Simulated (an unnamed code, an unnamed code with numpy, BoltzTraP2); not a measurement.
# TlBr: polar coupling, polarons and model mobilities

Aim: how strongly do carriers in TlBr couple to the lattice, and what mobility can be expected? The cell was relaxed beforehand at this level; its volume lies 11.3 % under that of the starting entry.

Main program and level: unnamed code; DFT LDA, scalar-relativistic, plane waves, PAW.

## 1. The starting structure

Symmetry: Fm-3m, No. 225, cubic system. Conventional cell: a = 6.424 Å, b = 6.424 Å, c = 6.424 Å, α = 90.00°, β = 90.00°, γ = 90.00°. Nearest to Tl lie 6 Br at 3.21 Å. Nearest to Br lie 6 Tl at 3.21 Å. Farther neighbours and most contacts between anions are not listed.

## 2. Tighter thresholds

The runs that follow take small differences, which need a base closer to rest than an ordinary relaxation gives.

input.yaml

```yaml
crystal:
  lattice:
    - [0.0, 3.2120505949, 3.2120505949]
    - [3.2120505949, 0.0, 3.2120505949]
    - [3.2120505949, 3.2120505949, 0.0]
  atoms:
    - { symbol: Tl, position: [0.0, 0.0, 0.0] }
    - { symbol: Br, position: [0.5, 0.5, 0.5] }
kpoints:
  mp_grid: { grid: [8, 8, 8] }
hamiltonian:
  xc: lda
scf:
  occupations: { method: fixed }
output:
  forces: true
  stress: true
  eigenvalues: true
relax:
  adjacent_minimum: "off"
  f_tol: 0.001
  max_steps: 60
  cell: { stress_tol: 0.01 }
```

The run is started by

```sh
> dft run input.yaml --threads 2 --pin off --max-ram 5120MiB --backend cpu --events-out ev --progress --plain --runs-dir out
```

Numbers of over 12 decimals in the logs are rounded to 6 here.

Output:

```text
Engine: dft, x86_64-unknown-linux-gnu
Pseudopotentials: kind: paw
Pseudopotential: Tl, paw, valence charge 13, recommended cutoff 420 eV (normal), Tl.paw
Pseudopotential: Br, paw, valence charge 7, recommended cutoff 420 eV (normal), Br.paw
Functional definition: SPW92
  exchange = slater_x
  correlation = pw_c
Crystal: 2 atoms, lattice volume = 66.279 Å³
Basis set: ecut = 420 eV, 1291 PW (Γ)
[...]
--- Relaxed structure (2 steps of the walk, 2 accepted, 1 SCFs on fresh bases) ---
  F+E_penalty+E_count = -13841.88918054 eV   max|allowed force component| = 1.407e-29 eV/Å   (the final SCF, on the basis selected at the relaxed cell)
  cell:  # Å, volume = 66.2020 Å³
    - [0, 3.210804, 3.210804]
    - [3.210804, 0, 3.210804]
    - [3.210804, 3.210804, 0]
  atoms:
    - { symbol: Tl, position: [0, 0, 0] }
    - { symbol: Br, position: [0.500000, 0.500000, 0.500000] }
[key lines of the parts left out:]
SCF converged after 5 iterations
Free energy (F): -13841.889181 eV
Fermi energy:    4.896360 eV
P = ⅓ Tr σ = -0.0086 GPa (-0.086 kbar)
```

Elapsed: 1.8 s, on 2 threads of Intel Xeon Platinum 8488C (Sapphire Rapids), shared host; peak memory 0.38 GiB.

Little changed from the start: no atom moved by 0.005 Å and no cell edge by 0.1 %.

This step gave:

- free energy: -13841.8892 eV
- pressure: -0.008592 GPa
- energy per atom: -6920.9446 eV
- volume per atom: 33.10 Å³
- VBM k: 0, 0, -0.5
- CBM k: 0, 0, -0.5
- gap on the ground-state mesh: 1.490 eV
- direct gap on the ground-state mesh: 1.490 eV

## 3. Curvature at the band edges

Central differences along 13 directions give the curvature at each extremum. Two step lengths are used, which the caption names.

input.yaml

```yaml
crystal:
  lattice:
    - [0.0, 3.2108039901, 3.2108039901]
    - [3.2108039901, 0.0, 3.2108039901]
    - [3.2108039901, 3.2108039901, 0.0]
  atoms:
    - { symbol: Tl, position: [0.0, 0.0, 0.0] }
    - { symbol: Br, position: [0.5, 0.5, 0.5] }
kpoints:
  mp_grid: { grid: [8, 8, 8] }
hamiltonian:
  xc: lda
scf:
  occupations: { method: gaussian, width: 0.01 }
  n_extra_bands: 8
output:
  eigenvalues: true
  eigenstates:
    kpoints:
      - [0.0, 0.0, -0.5]
      - [0.0, 0.004088123, -0.495911877]
      - [0.004088123, 0.0, -0.495911877]
      - [0.004088123, 0.004088123, -0.5]
      - [0.002890739, 0.002890739, -0.494218522]
      - [-0.002890739, 0.002890739, -0.5]
      - [0.002890739, 0.005781478, -0.497109261]
      - [-0.002890739, 0.0, -0.497109261]
      [... 98 more points cut here ...]
checkpoint:
  read: start.run
  write: ck
  compress: false
  write_wavefunctions: false
  write_every: 100000
```

Output:

```text
[...]
Crystal: 2 atoms, lattice volume = 66.202 Å³
Basis set: ecut = 420 eV, 1291 PW (Γ)
Bands: 18, of which v1, the nominal top of the filled ones, is band 10 counted from 1 (9 counted from 0)
Symmetry: 48 space group operations
[...]
k-points: 29 of 512
[...]
--- Band table (eV; the first three rows and the last of 29) ---
  k-point 0: bands = [... 6 lower, 0.2698, 2.6892, 2.6892, 2.6892, 11.0824, 11.0824, 11.0824, 12.6046, ... 4 higher]
  k-point 1: bands = [... 6 lower, -0.0173, 2.7209, 2.7209, 3.0398, 9.8451, 10.4837, 10.4837, 12.4300, ... 4 higher]
  k-point 2: bands = [... 6 lower, -0.5393, 2.8022, 2.8022, 3.7531, 8.2303, 9.5397, 9.5397, 12.4240, ... 4 higher]
  k-point 28: bands = [... 6 lower, -0.1299, 1.4780, 1.4780, 3.7873, 8.3906, 9.7247, 9.7247, 13.6589, ... 4 higher]
[key lines of the parts left out:]
SCF converged after 3 iterations
Free energy (F): -13841.889181 eV
Fermi energy:    5.641312 eV
```

Elapsed: 1.9 s, on 2 threads; peak memory 0.35 GiB.

This step gave:

* gap: 1.490 eV
* least direct gap at the extrema: 1.490 eV

Principal masses from central differences at 0.008 and 0.03 1/Å; none where several bands meet, where no mass tensor could be fitted or where the gap at the point is too small for a parabola. Band extrema:

| band | point | k1 | k2 | k3 | valleys in the zone | degeneracy | E - E_VBM (eV) | direct gap there (eV) | m1 (m_e) | m2 (m_e) | m3 (m_e) | DOS mass of one valley (m_e) | conductivity mass (m_e) | non-parabolicity (1/eV) |
| --- | --- | --- | --- | --- | --- | --- | --- | --- | --- | --- | --- | --- | --- | --- |
| conduction | L | 0 | 0 | -0.5 | 4 | 1 | 1.49 | 1.49 | 0.234 | 0.274 | 0.274 | 0.26 | 0.259 | - |
| valence | L | 0 | 0 | -0.5 | 4 | 1 | 0 | 1.49 | 0.288 | 0.288 | 0.308 | 0.295 | 0.295 | - |

The refined gap is 1.490 eV, within a few meV of the value on the ground-state mesh. Spin–orbit coupling is left out, and with these heavy atoms it can move the edges and change the masses.

## 4. Deformation potentials

Levels of different cells share no zero. Differences between bands need none; single edges are taken against the potential at the nuclei and a deep semicore band.

This step: DFT LDA, scalar-relativistic, plane waves, PAW (unnamed code with numpy post-processing).

This step gave:

* bulk modulus: 26.4 GPa
* conduction volume potential: -2.289 eV, from the deepest semicore band
* valence volume potential: -6.654 eV, from the deepest semicore band
* C11: 63.1 GPa
* C12: 8.1 GPa
* C44: 2.8 GPa
* Ξu of the L valleys: 3.685 eV, Herring-Vogt Xi_u of that conduction valley
* volume deformation potential of the gap: 4.365 eV, dE_gap/dlnV
* pressure coefficient of the gap: -165.3 meV/GPa

Central differences at +-0.005; hydro per unit volume strain; trig: xy = yz = xz; mean over a degenerate set; potential at the nuclei: smooth potential under a Gaussian of 0.2 Å, mean over atoms; neither reference gives absolute potentials. Deformation, by row:

| strain | band | point | kx (Å⁻¹) | ky (Å⁻¹) | kz (Å⁻¹) | dE/d(strain), from the electrostatic potential at the nuclei (eV) | the same from the deepest semicore band (eV) | lowest branch less the mean (eV) | highest branch less the mean (eV) |
| --- | --- | --- | --- | --- | --- | --- | --- | --- | --- |
| hydro | conduction | L | -0.489 | 0.489 | -0.489 | 0.079 | -2.289 | - | - |
| hydro | valence | L | -0.489 | 0.489 | -0.489 | -4.285 | -6.654 | - | - |
| zz | conduction | L | -0.489 | 0.489 | -0.489 | 0.082 | -2.29 | - | - |
| zz | valence | L | -0.489 | 0.489 | -0.489 | -4.284 | -6.657 | - | - |
| trig | conduction | L | -0.489 | 0.489 | -0.489 | -2.454 | -2.46 | - | - |
| trig | conduction | L | -0.489 | -0.489 | -0.489 | 7.373 | 7.367 | - | - |
| trig | valence | L | -0.489 | 0.489 | -0.489 | -2.2 | -2.206 | - | - |
| trig | valence | L | -0.489 | -0.489 | -0.489 | 6.621 | 6.615 | - | - |

One per cent more volume, by uniform scaling, moves the gap of 1.49 eV by +44 meV.

## 5. Linear response at Γ

The response to fields and displacements at Γ gives ε∞, the Born charges and the optical modes.

This step: DFT LDA, scalar-relativistic, plane waves, PAW (unnamed code).

input.yaml, the sections that differ from step 3:

```yaml
scf:
  occupations: { method: fixed }
output:
  eigenvalues: true
phonons:
  method: dfpt
  dielectric: true
  rigid_motions: translations
# crystal, kpoints, hamiltonian: as in step 3
# checkpoint: removed
```

Output:

```text
[...]
Crystal: 2 atoms, lattice volume = 66.202 Å³
Basis set: ecut = 420 eV, 1291 PW (Γ), exchange–correlation on 64×64×64 points (8 copies of the dense FFT grid, shifted against one another)
Bands: 14, of which v1, the nominal top of the filled ones, is band 10 counted from 1 (9 counted from 0)
[... 1 set-up line as in the run before ...]
k-points: 59 of 512 (irreducible under 8 space group operations, time reversal used)
[...]
optical modes at Γ + LO–TO along q̂ = [1.0000, 0.0000, 0.0000]:
      ω (cm⁻¹)  modes    IR ((D/Å)²/amu)
[...]
optical modes at Γ + LO–TO along q̂ = [0.0000, 1.0000, 0.0000]:
      ω (cm⁻¹)  modes    IR ((D/Å)²/amu)
         67.52      2             3.1852
        114.41      1             1.5926
  optical modes at Γ + LO–TO along q̂ = [0.0000, 0.0000, 1.0000]:
      ω (cm⁻¹)  modes    IR ((D/Å)²/amu)
         67.52      2             3.1852
        114.41      1             1.5926
[key lines of the parts left out:]
SCF converged after 7 iterations
Free energy (F): -13841.889180 eV
Fermi energy:    4.896358 eV
```

Run time: 17 s. Hardware: 2 threads; peak memory 0.6 GiB; 34 s of CPU time.

Numbers from this step:

* Γ frequencies: 0, 0, 0, 67.52, 67.52, 67.52 cm⁻¹ (negative: imaginary), no LO-TO term
* point group: m-3m

ε∞:

```
6.01 0.00 0.00
0.00 6.01 0.00
0.00 0.00 6.01
```

ε₀ (ions relaxed, fixed cell):

```
17.27  0.00  0.00
 0.00 17.27  0.00
 0.00  0.00 17.27
```

Born charge (rows field, columns displacement) (e), principal values of the symmetric part by kind of site:

| atom | atoms with these values | low | middle | high | mean |
| --- | --- | --- | --- | --- | --- |
| Tl1 | 1 | 1.99 | 1.99 | 1.99 | 1.99 |
| Br2 | 1 | -1.99 | -1.99 | -1.99 | -1.99 |

In full for Br2:

```
-1.99  0.00  0.00
 0.00 -1.99  0.00
 0.00  0.00 -1.99
```

Transverse modes. Infrared lines, with heights relative to the strongest:

| position (cm⁻¹) | label | IR intensity ((D/A)^2/amu), degenerate modes summed, relative |
| --- | --- | --- |
| 68 | T1u | 100 |

No LO-TO term; unit eigenvectors of the mass-weighted matrix. The modes at Γ (shares of kinetic energy by element, %):

| mode | frequency (cm⁻¹) | symmetry | Tl % | Br % |
| --- | --- | --- | --- | --- |
| 1 | 0.0 | T1u | 72 | 28 |
| 2 | 0.0 | T1u | 72 | 28 |
| 3 | 0.0 | T1u | 72 | 28 |
| 4 | 67.5 | T1u | 28 | 72 |
| 5 | 67.5 | T1u | 28 | 72 |
| 6 | 67.5 | T1u | 28 | 72 |

Displacements in mode 6 (67.5 cm⁻¹), the largest set to 1:
```
Tl1  0.00  0.22 -0.39
Br2  0.00 -0.57  1.00
```

The ions raise the dielectric constant from 6.01 to 17.3, as means over the axes. At Γ itself the modes leave out the LO-TO term; with it the longitudinal polar modes lie above their transverse partners.

## 6. Polaron and mobility models

The masses and dielectric data now enter closed formulas: Feynman's polaron for polar coupling.

This step: DFT LDA, scalar-relativistic, plane waves, PAW (unnamed code with numpy post-processing).

Numbers from this step:

```yaml
electron_hydrogenic_level: 11.8 meV, effective-mass donor or acceptor, conductivity mass and static constant
electron_bohr_radius: 35.3 Å
hole_hydrogenic_level: 13.4 meV, effective-mass donor or acceptor, conductivity mass and static constant
hole_bohr_radius: 31 Å
froehlich_estimate_of_the_gap_shift: -50.1 meV, zero-point, weak-coupling estimate
wannier_exciton_binding: 51.9, 6.29 meV, with eps_inf and with eps_static
```

Isotropic Froehlich model, one effective LO mode; binding, v, w, mass and radius near 0 K, while the mobility takes v and w at 300 K. Polarons, by row:

| carrier | Froehlich alpha | alpha hw (meV) | Feynman binding energy (meV) | v | w | model mass v²/w² (band masses) | radius (Å) | Hellwarth mobility at 300 K (cm²/Vs) |
| --- | --- | --- | --- | --- | --- | --- | --- | --- |
| electron | 1.71 | 24.3 | 24.9 | 3.15 | 2.71 | 1.35 | 61.5 | 78 |
| hole | 1.82 | 25.8 | 26.6 | 3.17 | 2.7 | 1.38 | 55.8 | 63.3 |

Polar modes alone. Table of electron mobility, Hellwarth polaron by temperature:

| temperature (K) | electron mobility, Hellwarth polaron (cm²/Vs) |
| --- | --- |
| 100 | 182 |
| 150 | 122 |
| 200 | 99 |
| 300 | 78 |
| 400 | 67.3 |
| 500 | 60.5 |
| 700 | 51.8 |

Polar modes alone. Hole mobility, Hellwarth polaron against temperature:

| temperature (K) | hole mobility, Hellwarth polaron (cm²/Vs) |
| --- | --- |
| 100 | 146 |
| 150 | 98.4 |
| 200 | 80.1 |
| 300 | 63.3 |
| 400 | 54.8 |
| 500 | 49.3 |
| 700 | 42.3 |

Formulas: α = (e²/4πε₀ħ)(1/ε∞ − 1/ε₀)√(m/2ħω) with the density-of-states mass of one valley; Feynman's variational v and w at temperature (Ōsaka), with Hellwarth's mobility on the conductivity mass; acoustic rate ∝ D² kT g(E)/C; Brooks–Herring impurities; elastic rates added at each energy, and the polar term solved with its in-scattering on Rode's ladder of energies E ± ħω; hydrogenic level 13.6 eV · m/ε₀² on the conductivity mass.

The models took:

| Item | Value |
| --- | --- |
| masses from | DFT LDA, scalar-relativistic, plane waves, PAW  |
| coupling from | DFT LDA, scalar-relativistic, plane waves, PAW  |
| ε∞ | 6.014  |
| ε static | 17.27  |
| LO energy | 14.19 meV, effective (Hellwarth-Biaggio B) |
| longitudinal modulus | 43.3 GPa |
| potential reference | deepest semicore band  |
| electron DOS mass | 0.26 m_e, one valley and band |
| electron conductivity mass | 0.259 m_e |
| electron valleys or bands | 4  |
| hole DOS mass | 0.295 m_e, one valley and band |
| hole conductivity mass | 0.295 m_e |
| hole valleys or bands | 4  |

## 7. What came out

| Quantity | Value |
| --- | --- |
| electron polaron | α = 1.71, binding 24.9 meV, Hellwarth mobility (polar modes) 78 cm²/Vs at 300 K |
| hole polaron | α = 1.82, binding 26.6 meV, Hellwarth mobility (polar modes) 63.3 cm²/Vs at 300 K |
| electron hydrogenic level | 11.8 meV, effective-mass donor or acceptor, conductivity mass and static constant |
| electron bohr radius | 35.3 Å |
| hole hydrogenic level | 13.4 meV, effective-mass donor or acceptor, conductivity mass and static constant |
| hole bohr radius | 31 Å |
| Fröhlich estimate of the gap shift | -50.1 meV, zero-point, weak-coupling estimate |
| Wannier exciton binding | 51.9, 6.29 meV, with eps_inf and with eps_static |

In words: Both carriers couple with intermediate strength, and form large polarons of raised mass. No relaxation-time mobility is given for the electron: the model takes no shear part into its acoustic potential for this edge. No relaxation-time mobility is given for the hole: the model takes no shear part into its acoustic potential for this edge. The continuum model cannot tell whether a carrier traps itself on a few atoms, as holes do in many halides and oxides. These are closed-form models on parabolic, isotropic bands, good for trends. They leave out intervalley, optical deformation and piezoelectric scattering, so where polar coupling is weak the mobilities can be several times too high, for holes up to ten times. Semilocal functionals usually give gaps that are too small, and light masses that are too light along with them. Spin–orbit coupling is left out, which can shift and split bands of the heavier elements.

[Launcher and loader lines and one remark on files are left out of these logs.]

[Logs are printed without paths, hosts, clocks, repeated set-up lines and the standing remarks that a program may print on its own settings, such as how far it seeks lower states.]

[Hosts, paths, dates, database ids (printed as entryN), source tags and the programs' standing remarks are cut or masked in the printed files.]
